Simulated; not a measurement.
# CdNi3N (Pm-3m): Grüneisen parameters

Aim: how the phonons of CdNi3N (Pm-3m) shift with volume, and the thermal expansion that follows.

Main program and level: unnamed code; DFT PBEsol, scalar-relativistic, plane waves, PAW; PAW set soft_1.

This is a report of a sequence of runs, with most program output left out.

### Step 1. The structure

It takes space group Pm-3m (No. 221, cubic). The conventional cell has a = 3.797 Å, b = 3.797 Å, c = 3.797 Å, α = 90.00°, β = 90.00°, γ = 90.00°. Nearest to Cd lie 12 Ni at 2.68 Å. Ni has 2 N at 1.90 Å nearest. Nearest to N lie 6 Ni at 1.90 Å. Farther neighbours and most contacts between anions are not listed.

Coordinates:

```cif
data_structure
_symmetry_space_group_name_H-M 'Pm-3m'
_symmetry_Int_Tables_number 221
_cell_length_a 3.7970
_cell_length_b 3.7970
_cell_length_c 3.7970
_cell_angle_alpha 90.000
_cell_angle_beta 90.000
_cell_angle_gamma 90.000
_cell_volume 54.74
loop_
_atom_site_label
_atom_site_type_symbol
_atom_site_symmetry_multiplicity
_atom_site_Wyckoff_symbol
_atom_site_fract_x
_atom_site_fract_y
_atom_site_fract_z
_atom_site_occupancy
Cd1 Cd 1 a 0.00000 0.00000 0.00000 1
Ni1 Ni 3 c 0.00000 0.50000 0.50000 1
N1 N 1 b 0.50000 0.50000 0.50000 1
```

### Step 2. Phonons on a q mesh

The cell comes from relaxations at this level that are not shown. Stability and thermal properties need the whole zone. Linear response on a 2×2×2 q mesh gives force constants as far as a supercell of that size would.

The input, input.yaml:

```yaml
crystal:
  lattice:
    - [3.7969817204, 0.0, 0.0]
    - [0.0, 3.7969817204, 0.0]
    - [0.0, 0.0, 3.7969817204]
  atoms:
    - { symbol: Cd, position: [0.0, 0.0, 0.0] }
    - { symbol: Ni, position: [0.0, 0.5, 0.5] }
    - { symbol: Ni, position: [0.5, 0.0, 0.5] }
    - { symbol: Ni, position: [0.5, 0.5, 0.0] }
    - { symbol: "N", position: [0.5, 0.5, 0.5] }
kpoints:
  mp_grid: { grid: [12, 12, 12] }
hamiltonian:
  xc: pbesol
  pseudopotentials: { kind: paw, paw: { folder: soft_1 }, xc_functional: pbe }
scf:
  occupations: { method: methfessel_paxton, width: 0.2 }
output:
  eigenvalues: true
phonons:
  method: dfpt
  qmesh: [2, 2, 2]
  temperatures: { t_max: 1000, t_step: 50 }
  qpath:
    path:
      - [[0.0, 0.0, 0.0], [0.0, 0.5, 0.0], [0.5, 0.5, 0.0], [0.0, 0.0, 0.0], [0.5, 0.5, 0.5], [0.0, 0.5, 0.0]]
      - [[0.5, 0.5, 0.5], [0.5, 0.5, 0.0]]
    npoints: 10
```

Launch:

```console
$ dft run input.yaml --threads 4 --pin off --max-ram 10240MiB --backend cpu --events-out ev --progress --plain --runs-dir out
```

Wall time 9.8 min (4 threads of Arm Neoverse V2, shared host); peak memory 2.4 GiB; 38 min of CPU time.

This run has no spin polarisation, although Ni can carry a moment.

Numbers from this step:

- volume per atom: 10.95 Å³
- gap on the k-mesh: 0 eV
- sum-rule residual before enforcement: 1.20e-5 eV/Å²
- lowest frequency on the path: -58.09 cm⁻¹
- point group: m-3m
- highest frequency on the path or at a solved wavevector: 591.2 cm⁻¹
- highest optical mode at the zone centre (no LO-TO term): 524.5 cm⁻¹
- lowest optical zone-centre mode: 151.9 cm⁻¹
- lowest mode on the q mesh (acoustic modes at Γ apart): -58.09 cm⁻¹

Frequencies (cm⁻¹) solved at each irreducible wavevector; negative means imaginary. Frequencies by wavevector, by row:

```
q in reciprocal lattice units  star  mode 1  mode 2  mode 3  mode 4  mode 13  mode 14  mode 15
                        0 0 0     1       0       0       0   151.9    524.5    524.5    524.5
                     0 0 -0.5     3   100.4   100.4     120     120    526.1    526.1    591.2
                  0 -0.5 -0.5     3    88.5    88.5   127.8   127.8    522.3    580.9    580.9
               -0.5 -0.5 -0.5     1   -58.1   -58.1   -58.1     158    588.5    588.5    588.5
```

Symmetry leaves 4 wavevectors to solve. The lowest mode among them, the acoustic zeros apart, lies at q = (-0.5, -0.5, -0.5) and is imaginary, 58.1i cm⁻¹, so the energy falls along it.

### Step 3. Relaxing at another volume, volume ratio 0.97

The volume is scaled by 0.97 and held; symmetry leaves nothing to relax, so this is a single point. The modes can then be followed against volume.

input.yaml, the sections that differ from step 2:

```yaml
crystal:
  lattice:
    - [3.7586257473, 0.0, 0.0]
    - [0.0, 3.7586257473, 0.0]
    - [0.0, 0.0, 3.7586257473]
  atoms:
    - { symbol: Cd, position: [0.0, 0.0, 0.0] }
    - { symbol: Ni, position: [0.0, 0.5, 0.5] }
    - { symbol: Ni, position: [0.5, 0.0, 0.5] }
    - { symbol: Ni, position: [0.5, 0.5, 0.0] }
    - { symbol: "N", position: [0.5, 0.5, 0.5] }
output:
  forces: true
  stress: true
  eigenvalues: true
# kpoints, hamiltonian, scf: as in step 2
# phonons: removed
```

The job ended after 3.1 s (4 threads; peak memory 0.46 GiB).

This run has no spin polarisation although its electron count is odd.

This step gave:

| Item | Value |
| --- | --- |
| pressure | 6.931 GPa |
| volume per atom | 10.62 Å³ |

### Step 4. Phonons at the other volume, volume ratio 0.97

The phonons are repeated at this volume on the same k and q meshes.

Changes to input.yaml since step 3:

```diff
@@ -19,4 +19,11 @@
 output:
-  forces: true
-  stress: true
   eigenvalues: true
+phonons:
+  method: dfpt
+  qmesh: [2, 2, 2]
+  temperatures: { t_max: 1000, t_step: 50 }
+  qpath:
+    path:
+      - [[0.0, 0.0, 0.0], [0.0, 0.5, 0.0], [0.5, 0.5, 0.0], [0.0, 0.0, 0.0], [0.5, 0.5, 0.5], [0.0, 0.5, 0.0]]
+      - [[0.5, 0.5, 0.5], [0.5, 0.5, 0.0]]
+    npoints: 10
```

Elapsed: 9.6 min, on 4 threads; peak memory 2.4 GiB.

Numbers from this step:

| Quantity | Value |
| --- | --- |
| sum-rule residual before enforcement | 1.46e-5 eV/Å² |
| lowest frequency on the path | -59.63 cm⁻¹ |
| highest frequency on the path or at a solved wavevector | 625.5 cm⁻¹ |
| highest optical mode at the zone centre (no LO-TO term) | 563.6 cm⁻¹ |
| lowest optical zone-centre mode | 158.0 cm⁻¹ |
| lowest mode on the q mesh (acoustic modes at Γ apart) | -59.63 cm⁻¹ |

Frequencies (cm⁻¹) solved at each irreducible wavevector; negative means imaginary. Frequencies by wavevector, by row:

```
q in reciprocal lattice units  star  mode 1  mode 2  mode 3  mode 4  mode 13  mode 14  mode 15
                        0 0 0     1       0       0       0     158    563.6    563.6    563.6
                     0 0 -0.5     3   104.9   104.9   124.9   124.9    565.9    565.9    625.5
                  0 -0.5 -0.5     3    90.8    90.8   137.5   137.5    562.1    615.2    615.2
               -0.5 -0.5 -0.5     1   -59.6   -59.6   -59.6   162.9    622.8    622.8    622.8
```

The highest optical mode at the zone centre (no LO-TO term) is 563.6 cm⁻¹, +39.1 cm⁻¹ against the base run.

### Step 5. Relaxing at another volume, volume ratio 1.03

The volume is scaled by 1.03 and held; symmetry leaves nothing to relax, so this is a single point. The modes can then be followed against volume.

input.yaml, the sections that differ from step 4:

```yaml
crystal:
  lattice:
    - [3.8345780439, 0.0, 0.0]
    - [0.0, 3.8345780439, 0.0]
    - [0.0, 0.0, 3.8345780439]
  atoms:
    - { symbol: Cd, position: [0.0, 0.0, 0.0] }
    - { symbol: Ni, position: [0.0, 0.5, 0.5] }
    - { symbol: Ni, position: [0.5, 0.0, 0.5] }
    - { symbol: Ni, position: [0.5, 0.5, 0.0] }
    - { symbol: "N", position: [0.5, 0.5, 0.5] }
output:
  forces: true
  stress: true
  eigenvalues: true
# kpoints, hamiltonian, scf: as in step 4
# phonons: removed
```

Elapsed: 3.8 s, on 4 threads; peak memory 0.47 GiB.

This step gave:

* pressure: -5.824 GPa
* volume per atom: 11.28 Å³

The run ends at a pressure of -5.82 GPa.

### Step 6. Phonons at the other volume, volume ratio 1.03

Changes to input.yaml since step 5:

```diff
@@ -19,4 +19,11 @@
 output:
-  forces: true
-  stress: true
   eigenvalues: true
+phonons:
+  method: dfpt
+  qmesh: [2, 2, 2]
+  temperatures: { t_max: 1000, t_step: 50 }
+  qpath:
+    path:
+      - [[0.0, 0.0, 0.0], [0.0, 0.5, 0.0], [0.5, 0.5, 0.0], [0.0, 0.0, 0.0], [0.5, 0.5, 0.5], [0.0, 0.5, 0.0]]
+      - [[0.5, 0.5, 0.5], [0.5, 0.5, 0.0]]
+    npoints: 10
```

Wall time 9.9 min (4 threads); peak memory 2.5 GiB.

Numbers from this step:

- sum-rule residual before enforcement: 1.26e-5 eV/Å²
- lowest frequency on the path: -56.77 cm⁻¹
- highest frequency on the path or at a solved wavevector: 558.5 cm⁻¹
- highest optical mode at the zone centre (no LO-TO term): 487.1 cm⁻¹
- lowest optical zone-centre mode: 145.6 cm⁻¹
- lowest mode on the q mesh (acoustic modes at Γ apart): -56.77 cm⁻¹

Frequencies (cm⁻¹) solved at each irreducible wavevector; negative means imaginary. Frequencies by wavevector, by row:

```
q in reciprocal lattice units  star  mode 1  mode 2  mode 3  mode 4  mode 13  mode 14  mode 15
                        0 0 0     1       0       0       0   145.6    487.1    487.1    487.1
                     0 0 -0.5     3    96.2    96.2     115     115    487.8    487.8    558.5
                  0 -0.5 -0.5     3    86.1    86.1   118.7   118.7    483.9    548.1    548.1
               -0.5 -0.5 -0.5     1   -56.8   -56.8   -56.8   153.3    555.8    555.8    555.8
```

The highest optical mode at the zone centre (no LO-TO term) is 487.1 cm⁻¹, -37.5 cm⁻¹ against the base run.

### Step 7. Grüneisen parameters

The Grüneisen parameter of a mode is minus the logarithmic change of its frequency with volume, −d ln ω / d ln V; weighted by heat capacity it gives the expansion.

This step gave:

```yaml
bulk_modulus: 212.5 GPa
```

Phonon branches along the path, in cm⁻¹:

```
    point  branch 1  branch 2  branch 3  branch 4  branch 12  branch 13  branch 14  branch 15
        Γ         0         0         0       152        230        524        524        524
  halfway        57        57       106       146        238        525        525        556
        X       100       100       120       120        260        526        526        591
  halfway        96       108       112       123        275        524        552        586
        M        88        88       128       128        298        522        581        581
  halfway        75        80       123       150        249        525        554        555
        Γ         0         0         0       152        230        524        524        524
  halfway        75        75       141       153        263        553        553        555
        R       -58       -58       -58       158        333        588        588        588
  halfway        64        74       114       147        290        552        554        585
        X       100       100       120       120        260        526        526        591
jump to R       -58       -58       -58       158        333        588        588        588
  halfway        27        27        85       150        313        554        585        585
        M        88        88       128       128        298        522        581        581
```

The same for volume x 0.97:

```
point  branch 1  branch 2  branch 3  branch 4  branch 12  branch 13  branch 14  branch 15
    Γ         0         0         0       158        242        564        564        564
    X       105       105       125       125        282        566        566        626
    M        91        91       138       138        320        562        615        615
    Γ         0         0         0       158        242        564        564        564
    R       -60       -60       -60       163        356        623        623        623
    X       105       105       125       125        282        566        566        626
    R       -60       -60       -60       163        356        623        623        623
    M        91        91       138       138        320        562        615        615
```

The same for volume x 1.03:

```
point  branch 1  branch 2  branch 3  branch 4  branch 12  branch 13  branch 14  branch 15
    Γ         0         0         0       146        219        487        487        487
    X        96        96       115       115        239        488        488        558
    M        86        86       119       119        277        484        548        548
    Γ         0         0         0       146        219        487        487        487
    R       -57       -57       -57       153        312        556        556        556
    X        96        96       115       115        239        488        488        558
    R       -57       -57       -57       153        312        556        556        556
    M        86        86       119       119        277        484        548        548
```

### Step 8. Summary of results

```json
{
 "bulk modulus": "212 GPa"
}
```

What this shows: No expansion is given, because modes are imaginary at one volume or more. The highest optical mode at Γ goes from 564 to 487 cm⁻¹ as the cell grows, a Grüneisen parameter of 2.43. Branches are matched by rank, so values near crossings are rough. The q mesh stands for a supercell only 7.6 Å across, so branches between the solved wavevectors are rough. With no gap, or one that is small against the smearing, the frequencies hang on the k mesh and the smearing, most of all near Kohn anomalies. The phonon runs are without spin polarisation, although the cell has an odd electron count. The PAW files were made for PBE and serve the other functionals too. A phonon run warned that its eigensolver left some bands unconverged in a pass.

[Logs are printed without paths, hosts, clocks, repeated set-up lines and the standing remarks that a program may print on its own settings, such as how far it seeks lower states.]

[Hosts, paths, dates, database ids (printed as entryN), source tags and the programs' standing remarks are cut or masked in the printed files.]
